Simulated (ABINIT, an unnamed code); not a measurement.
**CaO (P6_3/mmc): G0W0 with ABINIT, start to end**

How does a plane-wave GW calculation on CaO (P6_3/mmc) run from the first input to the gap?

Calculated with ABINIT 10.8.3; LDA and many-body steps on it, plane waves.

Most raw output is cut from this account.

### 1. The starting structure

Symmetry: P6_3/mmc, No. 194, hexagonal system. The conventional cell has a = 3.992 Å, b = 3.992 Å, c = 4.785 Å, α = 90.00°, β = 90.00°, γ = 120.00°. Nearest to Ca lie 5 O at 2.30 to 2.39 Å. Nearest to O lie 5 Ca at 2.30 to 2.39 Å. Farther neighbours and most contacts between anions are not listed.

The cell and positions are those that the Materials Project relaxed with its own functionals (PBE, PBE+U or r2SCAN), kept fixed. This is not the form that CaO usually takes at ambient conditions.

### 2. Ground state

This step: ABINIT 10.8.3; DFT, LDA, plane waves, norm-conserving pseudopotentials.

The ground-state density comes first.

run.abi reads:

```
acell 3*1.0 Angstrom
rprim 
  3.991975824494 -0.000000000024 0.000000000000
  -1.995987912227 3.457152475317 0.000000000000
  0.000000000000 0.000000000000 4.784840010000
ntypat 2
znucl 20 8
natom 4
typat 1 1 2 2
xred 
  0.333333333333 0.666666666667 0.750000000000
  0.666666666667 0.333333333333 0.250000000000
  0.333333333333 0.666666666667 0.250000000000
  0.666666666667 0.333333333333 0.750000000000
pp_dirpath "pseudos"
pseudos "Ca.upf, O.upf"
ecut 36
ngkpt 6 6 4
nshiftk 1
shiftk 0 0 0
kptopt 1
chksymbreak 0
nband 22
occopt 1
tolvrs 1e-10
nstep 60
prtwf 0
optforces 0
optstress 0
indata_prefix "in"
outdata_prefix "out"
tmpdata_prefix "tmp"
```

Run with:

```sh
$ OMP_NUM_THREADS=1 mpirun -n 4 abinit run.abi > log
```

The job ended after 24 s (4 MPI ranks of Arm Neoverse V2, shared host; peak memory 0.35 GiB).

This step gave:

```
total energy               : -3010.8676 eV
gap                        : 3.023 eV
k of the valence top       : 0, 0, 0
k of the conduction bottom : 0, 0, 0
least direct gap           : 3.023 eV
```

The gap is direct, at Γ.

### 3. Empty states on the mesh, 3×3×2 mesh, 52 bands

The sums over transitions need many empty states on a uniform mesh; this step solves for them.

run.abi: that of step 2 with these lines changed.

```diff
@@ -17,3 +17,3 @@
 ecut 36
-ngkpt 6 6 4
+ngkpt 3 3 2
 nshiftk 1
@@ -22,9 +22,10 @@
 chksymbreak 0
-nband 22
-occopt 1
-tolvrs 1e-10
+iscf -2
+irdden 1
+istwfk *1
+nband 52
+nbdbuf 4
+tolwfr 1e-09
 nstep 60
-prtwf 0
-optforces 0
-optstress 0
+prtvol 0
 indata_prefix "in"
```

Wall time 11 s (4 MPI ranks); peak memory 0.28 GiB.

Numbers from this step:

```
gap                                                           : 3.023 eV
k of the valence top                                          : 0, 0, 0
k of the conduction bottom                                    : 0, 0, 0
least direct gap                                              : 3.023 eV
k points computed                                             : 6
lowest point of the top converged band, above the valence top : 27.56 eV
```

On this mesh the gap is 3.023 eV.

### 4. Screening, 3×3×2 mesh, 48 bands, screening to 98 eV

The RPA dielectric matrix is built and inverted for each q.

This step: RPA screening on LDA, plane waves, norm-conserving pseudopotentials.

run.abi: that of step 3 with these lines changed.

```diff
@@ -22,10 +22,11 @@
 chksymbreak 0
-iscf -2
-irdden 1
 istwfk *1
-nband 52
-nbdbuf 4
-tolwfr 1e-09
-nstep 60
-prtvol 0
+occopt 1
+irdwfk 1
+optdriver 3
+nband 48
+ecuteps 3.6
+inclvkb 2
+awtr 1
+symchi 1
 indata_prefix "in"
```

Run time: 5.5 s. Hardware: 4 MPI ranks; peak memory 0.52 GiB.

This step gave:

```
ε∞ with local fields, on this mesh, along the program's q direction : 3.444
the same without local fields                                       : 3.812
plasma frequency                                                    : 25.85 eV
plane waves in the screening matrix                                 : 157
```

Local fields lower ε∞ by 10 %. On a Γ-centred mesh this coarse the value itself is usually too large, while a short band sum pulls it down.

### 5. Self-energy, 3×3×2 mesh, 48 bands, screening to 98 eV

The self-energy is evaluated for the states that the input lists, and the levels follow from it, in one-shot runs by the linearised quasiparticle equation.

This step: G0W0 on LDA, plane waves, norm-conserving pseudopotentials.

run.abi: that of step 4 with these lines changed.

```diff
@@ -25,8 +25,15 @@
 irdwfk 1
-optdriver 3
+optdriver 4
 nband 48
+gwcalctyp 0
+ecutsigx 36
+symsigma 1
+nkptgw 1
+kptgw 
+  0.0000000000 0.0000000000 0.0000000000
+bdgw 
+  15 19
 ecuteps 3.6
-inclvkb 2
-awtr 1
-symchi 1
+irdscr 1
+ppmodel 1
 indata_prefix "in"
```

The job ended after 2.5 s (4 MPI ranks; peak memory 0.14 GiB).

This step gave:

| Quantity | Value |
| --- | --- |
| G0W0 gap on the points computed | 4.527 eV |
| starting gap on the mesh | 3.023 eV |
| k of the valence top | 0, 0, 0 |
| k of the conduction bottom | 0, 0, 0 |
| Z at the valence top | 0.782 |
| Z at the conduction bottom | 0.853 |
| least direct G0W0 gap on the computed points | 4.527 eV |

The gap on the mesh goes from 3.02 eV to 4.53 eV, a correction of +1.50 eV.

Limits: finite bands, cutoff and mesh; coarse k mesh. v1 is the top filled band, c1 the lowest empty one. Levels before and after the correction, in eV, zero at the valence-band top of each column:

```
           conduction bottom  valence top
Kohn-Sham               3.02         0.00
     G0W0               4.53         0.00
```

```
             level  energy (eV)
Kohn-Sham     Γ v2       -1.102
Kohn-Sham     Γ v1        0.000
Kohn-Sham     Γ c1        3.023
Kohn-Sham  Γ c2-c3        6.024
     G0W0     Γ v2       -1.424
     G0W0     Γ v1        0.000
     G0W0     Γ c1        4.527
     G0W0  Γ c2-c3        9.374
```

### 6. Where the time went

Times are wall times on 4 MPI ranks of Arm Neoverse V2, shared host, good to a factor of about two.

```
                    step   time  share  memory (GiB)
            ground state   24 s   56 %          0.35
empty states on the mesh   11 s   25 %          0.28
               screening  5.5 s   13 %          0.52
             self-energy  2.5 s    6 %          0.14
```

### 7. Outcome

```yaml
lda_gap: 3.02 eV, direct
g0w0_gap_on_the_mesh: 4.53 eV
gw_settings: 3×3×2 mesh, 48 bands, screening to 98 eV, Godby-Needs plasmon pole
known_limits: not at the basis limit; coarse k mesh
```

**Reading.** G0W0 moves the gap on the mesh from 3.02 eV to 4.53 eV (+1.50 eV), with Z of 0.78 and 0.85 at the edges. Local fields lower the RPA ε∞ on this mesh from 3.81 to 3.44; a Γ-centred mesh this coarse tends to raise both, most where the direct gap is narrow, while a short band sum lowers them. Only 1 of the mesh's irreducible points was corrected, so a valley elsewhere could overtake. The dearest step here is «ground state». Bands and cutoff are finite, so the gap is not at the basis limit. The miss can reach some tenths of an eV and take either sign; the mesh is an error of its own. In the G0W0 run levels were corrected at 1 k point alone, so a gap called «on the mesh» is the least over those, and an edge elsewhere would be missed. The 3×3×2 mesh is coarse for this cell, which bears on the long-range parts of exchange and screening.

[Paths, hosts, dates, memory and timing lines, banners, echoed tables and standing remarks are left out of the program output.]

[Logs are printed without paths, hosts, clocks, repeated set-up lines and the standing remarks that a program may print on its own settings, such as how far it seeks lower states.]

[Runs of the session that timed out or met a known fault of the program may be left out.]

[Hosts, paths, dates, database ids (printed as entryN), source tags and the programs' standing remarks are cut or masked in the printed files.]

[G0W0 gaps are taken among the corrected bands and points alone; a level outside them can change the order at an edge.]

[Where the unnamed code stands beside ABINIT at settings called matched, ABINIT's density can come from a denser mesh and the files from another edition; pairs whose starting gaps differed by over 0.03 eV were left out, so agreement reads better than it is.]
